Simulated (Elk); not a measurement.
# KI (Pm-3m): optical spectra by all-electron TDDFT kernels and BSE, part 2 of 2

Can a cheap TDDFT kernel stand in for the Bethe-Salpeter equation in KI (Pm-3m)?

Elk 11.2.3 (patched build); LDA with a scissors shift, linear response and BSE, all-electron APW+lo. Known limits of the many-body steps: not at the basis limit; coarse k mesh; bindings not settled in the k mesh.

So far. Step 8 (Adiabatic LDA kernel): ε(0) = 3.27, tallest peak 10.4 at 7.96 eV. Step 10 (BSE): ε(0) = 3.30, tallest peak 9.71 at 6.51 eV; lowest state 4.481 eV.

**11. BSE, triplet (no exchange term)**

Level of this step: Bethe-Salpeter equation on LDA with a scissors shift, all-electron APW+lo (Elk).

elk.in

```
tasks
  185
  186
  187

xctype
  3

rgkmax
  8.5

gmaxvr
  18.0

lmaxapw
  10

lmaxo
  8

nxlo
  2

lorbcnd
  .true.

autolinengy
  .true.

tshift
  .false.

ngridk
  2 2 2

vkloff
  0.05 0.15 0.25

nempty
  10

swidth
  0.00551

scissor
  0.07778

gmaxrf
  2.5

wplot
  289 100 0
  0.0 0.5318

optcomp
  1 1
  2 2
  3 3

nvbse
  3

ncbse
  3

hxbse
  .false.

sppath
  './'

avec
  8.1091864343 0.0000000000 0.0000000000
  0.0000000000 8.1091864343 0.0000000000
  0.0000000000 0.0000000000 8.1091864343

atoms
  2
  'K.in'
  1
  0.0000000000 0.0000000000 0.0000000000
  'I.in'
  1
  0.5000000000 0.5000000000 0.5000000000
```

On the command line:

```
OMP_NUM_THREADS=4 elk > log
```

Numbers of over 12 decimals in the logs are rounded to 6 here.

The log of the run:

```text
┌─────────────────────────────────┐
│ Elk code version 11.2.3 started │
└─────────────────────────────────┘

┌────────────────────┐
│ Current task : 185 │
└────────────────────┘

Info(writehmlbse): setting up BSE Hamiltonian matrix
Info(hmldbse): 1 of 8 k-points
Info(hmldbse): 2 of 8 k-points
[... further progress lines ...]

Info(writehmlbse): BSE Hamiltonian matrix written to HMLBSE.OUT

┌────────────────────┐
│ Current task : 186 │
└────────────────────┘
Info(writeevbse): diagonalising the BSE Hamiltonian matrix

Info(writeevbse):
 BSE eigenvectors and eigenvalues written to EVBSE.OUT
 BSE eigenvalues written to EIGVAL_BSE.OUT

┌────────────────────┐
│ Current task : 187 │
└────────────────────┘

Info(dielectric_bse):
 dielectric tensor written to EPSILON_BSE_ij.OUT
 for components
  i = 1, j = 1
  i = 2, j = 2
  i = 3, j = 3

┌──────────────────┐
│ Elk code stopped │
└──────────────────┘
```

Wall time 1.7 s (4 threads of Arm Neoverse V2, shared host); peak memory 0.18 GiB.

The lowest triplet lies at 4.321 eV; without spin-orbit coupling triplets are dark, so no spectrum is read.

**12. BSE, no direct term**

elk.in, as its differences from that of step 11:

```diff
@@ -65,3 +65,3 @@
 
-hxbse
+hdbse
   .false.
```

On the command line:

```
OMP_NUM_THREADS=4 elk > log
```

The log of the run:

```text
┌─────────────────────────────────┐
│ Elk code version 11.2.3 started │
└─────────────────────────────────┘

┌────────────────────┐
│ Current task : 185 │
└────────────────────┘

Info(writehmlbse): setting up BSE Hamiltonian matrix
Info(hmlxbse): 1 of 8 k-points
Info(hmlxbse): 4 of 8 k-points
[... further progress lines ...]

Info(writehmlbse): BSE Hamiltonian matrix written to HMLBSE.OUT

┌────────────────────┐
│ Current task : 186 │
└────────────────────┘
Info(writeevbse): diagonalising the BSE Hamiltonian matrix

Info(writeevbse):
 BSE eigenvectors and eigenvalues written to EVBSE.OUT
 BSE eigenvalues written to EIGVAL_BSE.OUT

┌────────────────────┐
│ Current task : 187 │
└────────────────────┘

Info(dielectric_bse):
 dielectric tensor written to EPSILON_BSE_ij.OUT
 for components
  i = 1, j = 1
  i = 2, j = 2
  i = 3, j = 3

┌──────────────────┐
│ Elk code stopped │
└──────────────────┘
```

It took 1.2 s on 4 threads; peak memory 0.18 GiB; 3.8 s of CPU time.

ε(0) = 2.63, tallest peak 9.34 at 8.06 eV; lowest state 6.010 eV.

**13. BSE, fewer transitions**

elk.in, as its differences from that of step 12:

```diff
@@ -60,9 +60,6 @@
 nvbse
-  3
+  2
 
 ncbse
-  3
-
-hdbse
-  .false.
+  2
```

On the command line:

```
OMP_NUM_THREADS=4 elk > log
```

The log of the run:

```text
┌─────────────────────────────────┐
│ Elk code version 11.2.3 started │
└─────────────────────────────────┘

┌────────────────────┐
│ Current task : 185 │
└────────────────────┘

Info(writehmlbse): setting up BSE Hamiltonian matrix
Info(hmlxbse): 1 of 8 k-points
Info(hmlxbse): 2 of 8 k-points
[... further progress lines ...]

Info(writehmlbse): BSE Hamiltonian matrix written to HMLBSE.OUT

┌────────────────────┐
│ Current task : 186 │
└────────────────────┘
Info(writeevbse): diagonalising the BSE Hamiltonian matrix

Info(writeevbse):
 BSE eigenvectors and eigenvalues written to EVBSE.OUT
 BSE eigenvalues written to EIGVAL_BSE.OUT

┌────────────────────┐
│ Current task : 187 │
└────────────────────┘

Info(dielectric_bse):
 dielectric tensor written to EPSILON_BSE_ij.OUT
 for components
  i = 1, j = 1
  i = 2, j = 2
  i = 3, j = 3

┌──────────────────┐
│ Elk code stopped │
└──────────────────┘
```

Wall time 1.6 s (4 threads); peak memory 0.18 GiB; 5.2 s of CPU time.

ε(0) = 2.72, tallest peak 9.22 at 4.56 eV; lowest state 4.506 eV.

**14. BSE, beyond Tamm-Dancoff**

elk.in, as its differences from that of step 13:

```diff
@@ -60,6 +60,9 @@
 nvbse
-  2
+  3
 
 ncbse
-  2
+  3
+
+bsefull
+  .true.
```

On the command line:

```
OMP_NUM_THREADS=4 elk > log
```

The log of the run:

```text
┌─────────────────────────────────┐
│ Elk code version 11.2.3 started │
└─────────────────────────────────┘

┌────────────────────┐
│ Current task : 185 │
└────────────────────┘

Info(writehmlbse): setting up BSE Hamiltonian matrix
Info(hmlxbse): 1 of 8 k-points
Info(hmlxbse): 2 of 8 k-points
[... further progress lines ...]

Info(writehmlbse): BSE Hamiltonian matrix written to HMLBSE.OUT

┌────────────────────┐
│ Current task : 186 │
└────────────────────┘
Info(writeevbse): diagonalising the BSE Hamiltonian matrix

Info(writeevbse):
 BSE eigenvectors and eigenvalues written to EVBSE.OUT
 BSE eigenvalues written to EIGVAL_BSE.OUT

┌────────────────────┐
│ Current task : 187 │
└────────────────────┘

Info(dielectric_bse):
 dielectric tensor written to EPSILON_BSE_ij.OUT
 for components
  i = 1, j = 1
  i = 2, j = 2
  i = 3, j = 3

┌──────────────────┐
│ Elk code stopped │
└──────────────────┘
```

It took 2.3 s on 4 threads; peak memory 0.18 GiB.

ε(0) = 3.30, tallest peak 9.83 at 6.51 eV; lowest state 4.479 eV.

**15. BSE, no conduction bands**

elk.in, as its differences from that of step 14:

```diff
@@ -63,6 +63,3 @@
 ncbse
-  3
-
-bsefull
-  .true.
+  0
```

On the command line:

```
OMP_NUM_THREADS=4 elk > log
```

The log of the run:

```text
┌─────────────────────────────────┐
│ Elk code version 11.2.3 started │
└─────────────────────────────────┘

┌────────────────────┐
│ Current task : 185 │
└────────────────────┘

Error(genidxbse): invalid number of valence or conduction transition states : 3 0
```

Elapsed: 0.43 s, on 4 threads; peak memory 0.14 GiB.

The run stopped with an error after 0.43 s.

The program's words: Error(genidxbse): invalid number of valence or conduction transition states : 3 0

The fault put into this input: no conduction bands.

**16. The spectra together**

All on the shifted 2×2×2 mesh, broadened by 0.15 eV. Times are wall times on 4 threads of Arm Neoverse V2, shared host, good to a factor of about two. BSE times leave out the screening step.

| level | ε(0) | tallest peak (eV) | height | lowest state (eV) | binding (eV) | time |
| --- | --- | --- | --- | --- | --- | --- |
| independent particles | 3.57 | 7.86 | 13.4 | - | - | 0.84 s |
| RPA with local fields | 3.09 | 7.96 | 9.15 | - | - | 1.2 s |
| bootstrap kernel | 3.57 | 7.76 | 10.3 | - | - | 1.4 s |
| adiabatic LDA kernel | 3.27 | 7.96 | 10.4 | - | - | 4 s |
| BSE | 3.30 | 6.51 | 9.71 | 4.481 | 1.471 | 1.9 s |
| BSE, triplet (no exchange term) | - | - | - | 4.321 | 1.631 | 1.7 s |
| BSE, no direct term | 2.63 | 8.06 | 9.34 | 6.010 | -0.057 | 1.2 s |
| BSE, fewer transitions | 2.72 | 4.56 | 9.22 | 4.506 | 1.446 | 1.6 s |
| BSE, beyond Tamm-Dancoff | 3.30 | 6.51 | 9.83 | 4.479 | 1.473 | 2.3 s |

**17. Summary of results**

```
LDA gap               : 2.98 eV
TB09 gap              : 5.26 eV (loop not fully converged; the shift rests on it)
lowest exciton, BSE   : 4.48 eV (not settled in the k mesh)
kernel nearest to BSE : bootstrap kernel
```

Judged by the weight under ε₂ up to 1 eV above the direct gap, bootstrap kernel comes nearest to BSE (42 % of it); the others hold 23 % (independent particles), 22 % (adiabatic LDA kernel) and 20 % (RPA with local fields). BSE puts the lowest exciton at 4.48 eV, 1.47 eV under the least direct gap on this mesh; one mesh cell's Coulomb term is 1.54 eV, so the binding is not shown settled. Local fields lower ε(0) from 3.57 to 3.09. BSE gives 3.30 from its narrow window of bands, against 2.63 without the direct term. No kernel puts its tallest peak under the direct gap; smaller peaks under it are not judged by this test. The variant «triplet (no exchange term)» moves the lowest state by −0.160 eV. The variant «no direct term» moves the lowest state by +1.529 eV. The variant «fewer transitions» moves the lowest state by +0.025 eV. The variant «beyond Tamm-Dancoff» moves the lowest state by −0.002 eV. The mesh is coarse, so peak shapes are jagged and only trends between levels carry over. The shifted mesh breaks the symmetry, so axes that should agree can differ.

[Paths, hosts, dates, memory and timing lines, banners, echoed tables and standing remarks are left out of the program output.]

[Logs are printed without paths, hosts, clocks, repeated set-up lines and the standing remarks that a program may print on its own settings, such as how far it seeks lower states.]

[Runs of the session that timed out or met a known fault of the program may be left out.]

[Hosts, paths, dates, database ids (printed as entryN), source tags and the programs' standing remarks are cut or masked in the printed files.]
